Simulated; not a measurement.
**GaN (F-43m): Mg_Ga, q = +1**

Aim: the structure, spin and electronic states of Mg_Ga in GaN (F-43m) with charge +1. The model is a cell of 54 host atoms with 1 Ga taken out and 1 Mg put in.

Main program and level: unnamed code; plane-wave PAW DFT, r2SCAN; relaxation and single points of a defect supercell at fixed charge in a uniform background.

**1. Starting point**

The cell holds 54 atoms: 26 Ga, 27 N and 1 Mg. Cell: a = 9.542 Å, b = 9.542 Å, c = 9.542 Å, α = 60.0°, β = 60.0°, γ = 60.0°. It derives from GaN (space group F-43m). Nearest the centre at fractional (0.333, 0.667, 0.667): Mg35 at 0.00 Å, N30 at 1.95 Å, N18 at 1.95 Å, N34 at 1.95 Å, N36 at 1.95 Å, Ga33 at 3.18 Å, Ga17 at 3.18 Å, Ga29 at 3.18 Å. The cell carries charge +1.

Coordinates:

```xyz
54
Lattice="0.0000 6.7473 6.7473 6.7473 0.0000 6.7473 6.7473 6.7473 0.0000" Properties=species:S:1:pos:R:3 pbc="T T T"
Ga    0.0000    0.0000    0.0000
N     1.1245    1.1245    1.1245
Ga    2.2491    2.2491    0.0000
N     3.3736    3.3736    1.1245
Ga    4.4982    4.4982    0.0000
N     5.6227    5.6227    1.1245
Ga    2.2491    0.0000    2.2491
N     3.3736    1.1245    3.3736
Ga    4.4982    2.2491    2.2491
N     5.6227    3.3736    3.3736
Ga    6.7473    4.4982    2.2491
N     7.8718    5.6227    3.3736
Ga    4.4982    0.0000    4.4982
N     5.6227    1.1245    5.6227
Ga    6.7473    2.2491    4.4982
N     7.8718    3.3736    5.6227
Ga    8.9964    4.4982    4.4982
N    10.1209    5.6227    5.6227
Ga    0.0000    2.2491    2.2491
N     1.1245    3.3736    3.3736
Ga    2.2491    4.4982    2.2491
N     3.3736    5.6227    3.3736
Ga    4.4982    6.7473    2.2491
N     5.6227    7.8718    3.3736
Ga    2.2491    2.2491    4.4982
N     3.3736    3.3736    5.6227
Ga    4.4982    4.4982    4.4982
N     5.6227    5.6227    5.6227
Ga    6.7473    6.7473    4.4982
N     7.8718    7.8718    5.6227
Ga    4.4982    2.2491    6.7473
N     5.6227    3.3736    7.8718
Ga    6.7473    4.4982    6.7473
N     7.8718    5.6227    7.8718
Mg    8.9964    6.7473    6.7473
N    10.1209    7.8718    7.8718
Ga    0.0000    4.4982    4.4982
N     1.1245    5.6227    5.6227
Ga    2.2491    6.7473    4.4982
N     3.3736    7.8718    5.6227
Ga    4.4982    8.9964    4.4982
N     5.6227   10.1209    5.6227
Ga    2.2491    4.4982    6.7473
N     3.3736    5.6227    7.8718
Ga    4.4982    6.7473    6.7473
N     5.6227    7.8718    7.8718
Ga    6.7473    8.9964    6.7473
N     7.8718   10.1209    7.8718
Ga    4.4982    4.4982    8.9964
N     5.6227    5.6227   10.1209
Ga    6.7473    6.7473    8.9964
N     7.8718    7.8718   10.1209
Ga    8.9964    8.9964    8.9964
N    10.1209   10.1209   10.1209
```

The host's dielectric constants go in as inputs: 6.00 for the electrons alone, 10.56 with the ions, computed on the host (DFPT, PBEsol, on the r2SCAN cell), and a cell off the functional's own equilibrium shifts the ionic part.

The cell's shortest repeat is 9.5 Å.

The run is spin-polarised, with the moment locked to 2 μB.

**2. Relaxation, r2SCAN**

Each atom starts 0.05 Å or so off its site in a random direction: a symmetric start keeps its symmetry, and would miss off-centre moves and Jahn–Teller distortions. Forces are taken on a 2×2×2 shifted mesh. The cell holds 1 electron fewer than the neutral one, with a uniform background that keeps it neutral on the whole. The moment is locked at 2 μB to get this spin state; other moments, where tried, are runs of their own.

File qp1_M2.relax/input.yaml:

```yaml
crystal:
  lattice:
    - [0.0, 6.74729083, 6.74729083]
    - [6.74729083, 0.0, 6.74729083]
    - [6.74729083, 6.74729083, 0.0]
  atoms:
    - { symbol: Ga, position: [0.0, 0.0, 0.0] }
    - { symbol: "N", position: [0.08333333, 0.08333333, 0.08333333] }
    - { symbol: Ga, position: [0.0, 0.0, 0.33333333] }
    - { symbol: "N", position: [0.08333333, 0.08333333, 0.41666667] }
    - { symbol: Ga, position: [0.0, 0.0, 0.66666667] }
    - { symbol: "N", position: [0.08333333, 0.08333333, 0.75] }
    - { symbol: Ga, position: [0.0, 0.33333333, 0.0] }
    - { symbol: "N", position: [0.08333333, 0.41666667, 0.08333333] }
    - { symbol: Ga, position: [0.0, 0.33333333, 0.33333333] }
    - { symbol: "N", position: [0.08333333, 0.41666667, 0.41666667] }
    - { symbol: Ga, position: [0.0, 0.33333333, 0.66666667] }
    - { symbol: "N", position: [0.08333333, 0.41666667, 0.75] }
    - { symbol: Ga, position: [0.0, 0.66666667, 0.0] }
    - { symbol: "N", position: [0.08333333, 0.75, 0.08333333] }
    - { symbol: Ga, position: [0.0, 0.66666667, 0.33333333] }
    - { symbol: "N", position: [0.08333333, 0.75, 0.41666667] }
    - { symbol: Ga, position: [0.0, 0.66666667, 0.66666667] }
    - { symbol: "N", position: [0.08333333, 0.75, 0.75] }
    - { symbol: Ga, position: [0.33333333, 0.0, 0.0] }
    - { symbol: "N", position: [0.41666667, 0.08333333, 0.08333333] }
    - { symbol: Ga, position: [0.33333333, 0.0, 0.33333333] }
    - { symbol: "N", position: [0.41666667, 0.08333333, 0.41666667] }
    - { symbol: Ga, position: [0.33333333, 0.0, 0.66666667] }
    - { symbol: "N", position: [0.41666667, 0.08333333, 0.75] }
    - { symbol: Ga, position: [0.33333333, 0.33333333, 0.0] }
    - { symbol: "N", position: [0.41666667, 0.41666667, 0.08333333] }
    - { symbol: Ga, position: [0.33333333, 0.33333333, 0.33333333] }
    - { symbol: "N", position: [0.41666667, 0.41666667, 0.41666667] }
    - { symbol: Ga, position: [0.33333333, 0.33333333, 0.66666667] }
    - { symbol: "N", position: [0.41666667, 0.41666667, 0.75] }
    - { symbol: Ga, position: [0.33333333, 0.66666667, 0.0] }
    - { symbol: "N", position: [0.41666667, 0.75, 0.08333333] }
    - { symbol: Ga, position: [0.33333333, 0.66666667, 0.33333333] }
    - { symbol: "N", position: [0.41666667, 0.75, 0.41666667] }
    - { symbol: Mg, position: [0.33333333, 0.66666667, 0.66666667] }
    - { symbol: "N", position: [0.41666667, 0.75, 0.75] }
    - { symbol: Ga, position: [0.66666667, 0.0, 0.0] }
    - { symbol: "N", position: [0.75, 0.08333333, 0.08333333] }
    - { symbol: Ga, position: [0.66666667, 0.0, 0.33333333] }
    - { symbol: "N", position: [0.75, 0.08333333, 0.41666667] }
    - { symbol: Ga, position: [0.66666667, 0.0, 0.66666667] }
    - { symbol: "N", position: [0.75, 0.08333333, 0.75] }
    - { symbol: Ga, position: [0.66666667, 0.33333333, 0.0] }
    - { symbol: "N", position: [0.75, 0.41666667, 0.08333333] }
    - { symbol: Ga, position: [0.66666667, 0.33333333, 0.33333333] }
    - { symbol: "N", position: [0.75, 0.41666667, 0.41666667] }
    - { symbol: Ga, position: [0.66666667, 0.33333333, 0.66666667] }
    - { symbol: "N", position: [0.75, 0.41666667, 0.75] }
    - { symbol: Ga, position: [0.66666667, 0.66666667, 0.0] }
    - { symbol: "N", position: [0.75, 0.75, 0.08333333] }
    - { symbol: Ga, position: [0.66666667, 0.66666667, 0.33333333] }
    - { symbol: "N", position: [0.75, 0.75, 0.41666667] }
    - { symbol: Ga, position: [0.66666667, 0.66666667, 0.66666667] }
    - { symbol: "N", position: [0.75, 0.75, 0.75] }
  host:
    repeats: [3, 3, 3]
    atoms:
      - { symbol: Ga, position: [0.0, 0.0, 0.0] }
      - { symbol: "N", position: [0.25, 0.25, 0.25] }
total_charge: 1
basis:
  ecutwfc: 500
  xc_grid: 2
hamiltonian:
  xc: r2scan
  pseudopotentials: { kind: paw, paw: { folder: soft_1 } }
kpoints:
  mp_grid: { grid: [2, 2, 2], shift: [0.5, 0.5, 0.5] }
magnetization:
  spin_polarized: true
  initial_magnetization: 2
  spin_locking: { lock_magnetization: hard }
scf:
  occupations: { method: fixed }
  max_iter: 80
output:
  forces: true
  charged_corrections:
    epsilon: 6.0
    static_epsilon: 10.56
    defect_position: [0.333333, 0.666667, 0.666667]
relax:
  f_tol: 0.02
  max_steps: 80
  random_displacement: { amplitude: 0.05, seed: 9603 }
checkpoint:
  write: "../qp1_M2.relax.run"
  compress: false
  write_wavefunctions: true
  write_every: 100000
```

Command:

```console
$ dft run input.yaml --threads 4 --pin off --max-ram 15073MiB --backend cpu --events-out ev --progress --plain --runs-dir out
```

Numbers of over 12 decimals in the logs are rounded to 6 here.

Output:

```text
[... repeated set-up lines and file paths are left out, and long positions are rounded to six places ...]
Warning: This run holds its total moment fixed (magnetization.spin_locking.lock_magnetization: hard) and mixes its density by anderson or broyden (scf.mixing.algorithm, typed or taken by auto). [...]
Engine: dft, aarch64-unknown-linux-gnu
Pseudopotentials: kind: paw
Pseudopotential: Ga, paw, valence charge 13, recommended cutoff 500 eV (meta_gga), soft_1/Ga.paw
Pseudopotential: N, paw, valence charge 5, recommended cutoff 500 eV (meta_gga), soft_1/N.paw
Pseudopotential: Mg, paw, valence charge 10, recommended cutoff 500 eV (meta_gga), soft_1/Mg.paw
Functional definition: r2SCAN
  parameter k0 = 0.174
  parameter k1 = 0.065
  parameter a1 = 4.9479
  exchange = r2scan_x(k0 = k0, k1 = k1, a1 = a1)
  correlation = r2scan_c
Crystal: 54 atoms, lattice volume = 614.353 Å³
Basis set: ecut = 500 eV, 15593 PW (Γ), exchange–correlation on 144×144×144 points (8 copies of the dense FFT grid, shifted against one another)
Bands: 296, of which v1, the nominal top of the filled ones, is band 241 counted from 1 (240 counted from 0)
Symmetry: 1 space group operations
k-points: 4 of 8 (time reversal used)
Non-local potential: Ga, projectors of the file, l = 0: 2, l = 1: 2, l = 2: 3, l = 3: 1
Non-local potential: N, projectors of the file, l = 0: 2, l = 1: 2, l = 2: 1
Non-local potential: Mg, projectors of the file, l = 0: 3, l = 1: 2, l = 2: 1
PAW form: soft (Blöchl's): semilocal exchange-correlation on the pseudo side does not see the compensation charge
PAW frozen core: Ga, regenerated for the run's functional (the file was generated under x = pbe(κ = 0.804, μ = 0.219515), c = pbe(β = 0.066725))
PAW frozen core: N, regenerated for the run's functional (the file was generated under x = pbe(κ = 0.804, μ = 0.219515), c = pbe(β = 0.066725))
PAW frozen core: Mg, regenerated for the run's functional (the file was generated under x = pbe(κ = 0.804, μ = 0.219515), c = pbe(β = 0.066725))
PAW one-centre angular grid: Ga, 590 points (default); XC on 160 Gauss nodes
PAW one-centre angular grid: N, 302 points (default); XC on 160 Gauss nodes
PAW one-centre angular grid: Mg, 302 points (default); XC on 224 Gauss nodes
Initial density: superposition of atomic densities (chi_scale 0.1, normalization cell, long waves kept (reshape's long-wave potential 0.07 eV rms))
Starting moments: Σ|m| = 2 μB on 54 of 54 sites
Initial wavefunctions: pseudopotential atomic-orbital guess
Functional: x = r2scan, c = r2scan; τ floored in thin density (d = 2e-4 eV/Å³)
SCF iter   1: F=—  HF=-110919.163253 eV  |F-HF|=—  |Δ(HF+E_count)|=         —  Δρ=6.06e-2 (↑5.93e-2 ↓6.06e-2)  dr2=6.94e1  dr2_τ=1.84e0  dr2_m=9.15e-2  M=2.000 μB ∫|m|=2.037 μB  β_m=1.20  ethr=3.10e-3  ⟨swp⟩=4.0  Hψ=6271  notcnv=0  defer=391
preconditioner: auto → Resta (q_TF=auto, 2.620 Å⁻¹)  ε∞=4.4  [insulator: Δε(μ)=0.064 eV  Ē_g=17.797 eV  n_scr=168 (ndim 8)  ℏωp=32.6 eV  f_vac=0.000  ε∞_Penn≈4.4]
spin=Collinear: Resta preconditioning applied to the charge; magnetization (m = ρ↑ − ρ↓) channel mixes plain (no charge-response kernel on spin).
SCF iter   2: F=—  HF=-110907.100304 eV  |F-HF|=—  |Δ(HF+E_count)|=    1.21e1  Δρ=3.88e-2 (↑3.88e-2 ↓3.74e-2)  dr2=2.50e1  dr2_τ=1.00e-1  dr2_m=1.28e-2  M=2.000 μB ∫|m|=2.365 μB  β_m=1.20  ethr=3.10e-3  ⟨swp⟩=2.0  Hψ=4398  notcnv=0  defer=416  κ⁻¹=1.0e0(r=1)
SCF iter   3: F=—  HF=-110904.724013 eV  |F-HF|=—  |Δ(HF+E_count)|=    2.38e0  Δρ=1.81e-2 (↑1.65e-2 ↓1.81e-2)  dr2=4.24e0  dr2_τ=2.45e-2  dr2_m=2.20e-2  M=2.000 μB ∫|m|=2.518 μB  β_m=1.20  ethr=3.10e-3  ⟨swp⟩=2.0  Hψ=3869  notcnv=0  defer=417  κ⁻¹=7.6e-2(r=2)
SCF iter   4: F=—  HF=-110904.535715 eV  |F-HF|=—  |Δ(HF+E_count)|=   1.88e-1  Δρ=9.86e-3 (↑9.86e-3 ↓9.34e-3)  dr2=1.33e0  dr2_τ=1.38e-2  dr2_m=4.49e-3  M=2.000 μB ∫|m|=2.413 μB  β_m=1.20  ethr=8.81e-4  ⟨swp⟩=2.0  Hψ=2604  notcnv=0  defer=421  κ⁻¹=2.3e-2(r=3)
SCF iter   5: F=—  HF=-110904.505999 eV  |F-HF|=—  |Δ(HF+E_count)|=   2.97e-2  Δρ=4.44e-3 (↑3.50e-3 ↓4.44e-3)  dr2=3.38e-1  dr2_τ=3.10e-3  dr2_m=7.40e-3  M=2.000 μB ∫|m|=2.385 μB  β_m=1.20  ethr=2.75e-4  ⟨swp⟩=2.0  Hψ=2029  notcnv=0  defer=423  κ⁻¹=2.2e-3(r=4)
SCF iter   6: F=—  HF=-110904.521915 eV  |F-HF|=—  |Δ(HF+E_count)|=   1.59e-2  Δρ=2.77e-3 (↑2.10e-3 ↓2.77e-3)  dr2=9.17e-2  dr2_τ=2.13e-3  dr2_m=6.65e-3  M=2.000 μB ∫|m|=2.419 μB  β_m=1.20  ethr=7.01e-5  ⟨swp⟩=2.1  Hψ=3701  notcnv=0  defer=424  κ⁻¹=1.5e-3(r=5)
SCF iter   7: F=—  HF=-110904.544651 eV  |F-HF|=—  |Δ(HF+E_count)|=   2.27e-2  Δρ=1.62e-3 (↑1.62e-3 ↓1.58e-3)  dr2=2.92e-2  dr2_τ=2.17e-4  dr2_m=5.58e-4  M=2.000 μB ∫|m|=2.411 μB  β_m=1.20  ethr=1.90e-5  ⟨swp⟩=2.0  Hψ=3771  notcnv=0  defer=424  κ⁻¹=2.8e-4(r=6)
SCF iter   8: F=—  HF=-110904.555754 eV  |F-HF|=—  |Δ(HF+E_count)|=   1.11e-2  Δρ=1.10e-3 (↑9.38e-4 ↓1.10e-3)  dr2=1.09e-2  dr2_τ=6.95e-5  dr2_m=1.44e-4  M=2.000 μB ∫|m|=2.411 μB  β_m=1.20  ethr=6.07e-6  ⟨swp⟩=2.0  Hψ=3680  notcnv=0  defer=424  κ⁻¹=1.4e-4(r=7)
SCF iter   9: F=—  HF=-110904.560581 eV  |F-HF|=—  |Δ(HF+E_count)|=   4.83e-3  Δρ=2.41e-4 (↑1.86e-4 ↓2.41e-4)  dr2=8.26e-4  dr2_τ=1.32e-5  dr2_m=5.66e-5  M=2.000 μB ∫|m|=2.415 μB  β_m=1.20  ethr=2.26e-6  ⟨swp⟩=2.0  Hψ=3722  notcnv=0  defer=424  κ⁻¹=1.3e-5(r=8)
[...]
relax step   4: F+E_penalty+E_count = -110906.08706072 eV  Δ(F+E_penalty+E_count) = -5.002e-4 eV  max|allowed force component| = 2.476e-2 eV/Å  Δτ_max = 0.0155 Å  (10 SCF iters, accepted)
[...]
relax step   5: F+E_penalty+E_count = -110906.08757071 eV  Δ(F+E_penalty+E_count) = -5.100e-4 eV  max|allowed force component| = 9.946e-3 eV/Å  Δτ_max = 0.0079 Å  (10 SCF iters, accepted)
NSCF: frozen V_eff on 4 k-points
the band table was solved once a step of the walk had ended and its energy, with any forces and stress, was formed, with the checks that follow a solve (9233 applications of the Hamiltonian). They found nothing against the state; [...]
iter 1 solved again at ethr=1.62e-12 eV; its pass at ethr=3.10e-3 eV (dr2=7.83e-9 eV) is discarded
SCF iter   1: F=—  HF=-110906.087571 eV  |F-HF|=—  |Δ(HF+E_count)|=         —  Δρ=7.56e-7 (↑7.13e-7 ↓7.56e-7)  dr2=7.80e-9  dr2_τ=7.05e-11  dr2_m=8.70e-11  M=2.000 μB ∫|m|=2.410 μB  β_m=1.20  ethr=1.62e-12  ⟨swp⟩=2.0  Hψ=8008  notcnv=0
SCF iter   2: F=-110906.087571 eV  HF=-110906.087571 eV  |F-HF|=9.12e-9  |Δ(HF+E_count)|=   8.75e-9  Δρ=5.76e-7 (↑5.67e-7 ↓5.76e-7)  dr2=4.64e-9  dr2_τ=3.63e-11  dr2_m=5.69e-12  M=2.000 μB ∫|m|=2.410 μB  ethr=1.62e-12  ⟨swp⟩=2.0  Hψ=4328  notcnv=0
SCF 6 converged in 2 iterations: F = -110906.087571 eV  dr2 = 4.64e-9
NSCF: frozen V_eff on 4 k-points
the band table was solved once a step of the walk had ended and its energy, with any forces and stress, was formed, with the checks that follow a solve (7130 applications of the Hamiltonian). They found nothing against the state; [...]
SCF converged after 2 iterations
Stability not checked: this state was not tested for a lower state beside it, because the mixer in use, unlike msr1, does not test its closes by its own steps (another_mixer; see scf.mixing.algorithm and scf.lower_state_search)
Magnetization: 2.0000 μB (242.0000 up, 240.0000 down)
Absolute magnetization: 2.4124 μB (∫|ρ↑−ρ↓|, with the PAW one-centre terms)
Spin contamination: 0.0062 ħ² per cell (⟨S²⟩ above its minimum at these occupations)
Per-site moments (μB) at R_I (Å): [(0.000813572, 0.803268), (0.029376, 0.802457), (0.000796076, 0.802899), [... 51 left out ...]
Free energy (F): -110906.087571 eV
Harris-Foulkes:  -110906.087571 eV  (|F-HF|=9.12e-9)
Internal energy: -110906.087571 eV  (E = F + TS)
E sigma→0 (E₀):  -110906.087571 eV
Fermi energy:    9.137974 (↑ 9.163254, ↓ 8.952005) eV
--- Per-component energies (eV) ---
  E_band       = -754.360094
  E_kinetic    = 6436.112650
  E_local      = -38630.268412  (includes V_loc(G=0)·N_el)
  E_nonlocal   = -1149.518938
  E_hartree    = 23978.439348
  E_xc         = -3086.130166
  E_vxc        = -3746.299476  (∫ρ·V_xc dr)
  E_paw        = -56105.992242  (= ΣΔE_a)
  E_vpaw       = -11826.584088  (= ΣTr[D̂ρ^β])
  E_aug_tail   = 0.000454  (compensation charges beyond the density's cutoff)
  E_vtau       = 205.319026  (kinetic-family band-sum trace: ∫τ·v_τ [+ j·A + Jᵃ·Aᵃ] dr)
  E_ewald      = -42330.926108
  E_core_change = -17.804157  (= ΣΔE_core)
  E_smearing   = -0.000000  (= −TS)
  E_closure    = 0.000000  (closes the sum)
  E_deformation_potential = 17.990634  (in the stress; not in F)
  Σ components = -110906.087571   (vs F -110906.087571, Δ=0.00e0)
--- Forces (eV/Å), atoms counted from 1 ---
  atom   1  Ga     0.00058339    -0.00083355    -0.00059457
  atom   2  N      0.00021996     0.00184984     0.00154374
  [... 14 atoms left out ...]
  atom  17  Ga    -0.00203308     0.00066932    -0.00209293
  atom  18  N      0.00266829     0.00457822     0.00381187
  [... 6 atoms left out ...]
  atom  25  Ga     0.00292933    -0.00120163    -0.00004962
  [... 3 atoms left out ...]
  atom  29  Ga    -0.00137680    -0.00120754    -0.00278666
  atom  30  N      0.00280182     0.00482537     0.00466188
  [... 2 atoms left out ...]
  atom  33  Ga    -0.00157300     0.00068869    -0.00503387
  atom  34  N      0.00171377     0.00495625     0.00404469
  atom  35  Mg    -0.00274015    -0.00984734    -0.00693896
  atom  36  N      0.00289027     0.00442218     0.00261408
  [... 10 atoms left out ...]
  atom  47  Ga     0.00149138    -0.00052124     0.00136718
  [... 7 atoms left out ...]
  max |Σ_I F_I| component: 4.69e-3 eV/Å
--- Charged-cell corrections in eV (Makov–Payne, q = +1.000 e, ε = 10.560) ---
  F (periodic)     = -110906.087571  (uncorrected; the corrections below are reported, never added to it)
  E_corr1          = +0.231646  (monopole, q²α_M/2εL)
  F Makov-Payne    = -110905.855925  (F + E_corr1; no measured alignment; for a localised charge, not one spread in a band: unchecked)
  no potential alignment in this run, which stands beside a crystal: run the host's input off dft write-host-input, and read the two finished runs by dft place-levels (neither reads a slab, a wire or a sheet, whose cell leaves a vacuum)
--- Band table (eV; the first three rows and the last of 8) ---
  k-point 0 ↑: bands = ["-66.4344", "-31.5576", "-31.5519", "-31.5518", [... 288 left out ...] "18.7690", "18.9147", "19.6573", "20.0334"]
  k-point 1 ↑: bands = ["-66.4344", "-31.5576", "-31.5519", "-31.5518", [... 288 left out ...] "18.4164", "19.0592", "19.2625", "19.5495"]
  [... further k-points left out ...]
--- Relaxed structure (5 steps of the walk, 5 accepted, 0 SCFs on fresh bases) ---
  F+E_penalty+E_count = -110906.08757071 eV   max|allowed force component| = 9.946e-3 eV/Å
  atoms:
    - { symbol: Ga, position: [-0.001043, 0.000422, 0.000221] }
    - { symbol: N, position: [0.082213, 0.083772, 0.083556] }
    [... 14 atoms left out ...]
    - { symbol: Ga, position: [-0.000797, 0.667038, 0.666802] }
    - { symbol: N, position: [0.070268, 0.754503, 0.754293] }
    [... 6 atoms left out ...]
    - { symbol: Ga, position: [0.332132, 0.333765, 0.000368] }
    [... 3 atoms left out ...]
    - { symbol: Ga, position: [0.332098, 0.334146, 0.666805] }
    - { symbol: N, position: [0.419550, 0.405220, 0.754290] }
    [... 2 atoms left out ...]
    - { symbol: Ga, position: [0.332103, 0.667044, 0.333911] }
    - { symbol: N, position: [0.419546, 0.754485, 0.405043] }
    - { symbol: Mg, position: [0.332265, 0.667129, 0.666980] }
    - { symbol: N, position: [0.419940, 0.754887, 0.754671] }
    [... 10 atoms left out ...]
    - { symbol: Ga, position: [0.665643, 0.333781, 0.666838] }
    [... 7 atoms left out ...]
```

Wall time 14 min (4 threads of Arm Neoverse V1, shared host); peak memory 6.1 GiB; 52 min of CPU time.

Step by step:

```
step  energy less that of the first step (eV)  largest force component (eV/Å)
   1                                   0.0000                          2.1050
   2                                  -1.1078                          1.0992
   3                                  -1.5256                          0.0560
   4                                  -1.5261                          0.0248
   5                                  -1.5266                          0.0099
```

The atoms that moved most (Å, from the sites as typed, ahead of the random displacement, the mean shift of all atoms taken out):

```
atom      dx      dy      dz  length
 N36   0.059   0.059   0.059   0.103
 N18   0.054  -0.054  -0.054   0.093
 N30  -0.054   0.054  -0.054   0.093
 N34  -0.053  -0.054   0.054   0.093
Ga23   0.003  -0.005   0.003   0.006
Ga31   0.002   0.003  -0.005   0.006
Ga53  -0.005   0.002   0.002   0.006
```

The largest force component ends at 0.0099 eV/Å, within the tolerance of 0.02 eV/Å. The energy fell by 1.53 eV, counted from the randomly displaced start.

Neighbours of Mg35 at the end:

```
atom  distance (Å)
 N30         2.041
 N34         2.041
 N18         2.041
 N36         2.050
Ga29         3.179
Ga33         3.179
Ga17         3.179
Ga47         3.181
Ga25         3.181
Ga51         3.181
Ga13         3.181
Ga21         3.181
 Ga5         3.182
Ga53         3.184
Ga31         3.184
Ga23         3.184
```

[end of part 1 of 2]

[Logs are printed without paths, hosts, clocks, repeated set-up lines and the standing remarks that a program may print on its own settings, such as how far it seeks lower states.]

[Hosts, paths, dates, database ids (printed as entryN), source tags and the programs' standing remarks are cut or masked in the printed files.]

[A defect's name tells the site on which it was built; relaxed atoms can leave that site.]

[For some hosts the program warned that the k-mesh of the response run may be too coarse for force constants and the static dielectric constant; such warnings are not shown here.]
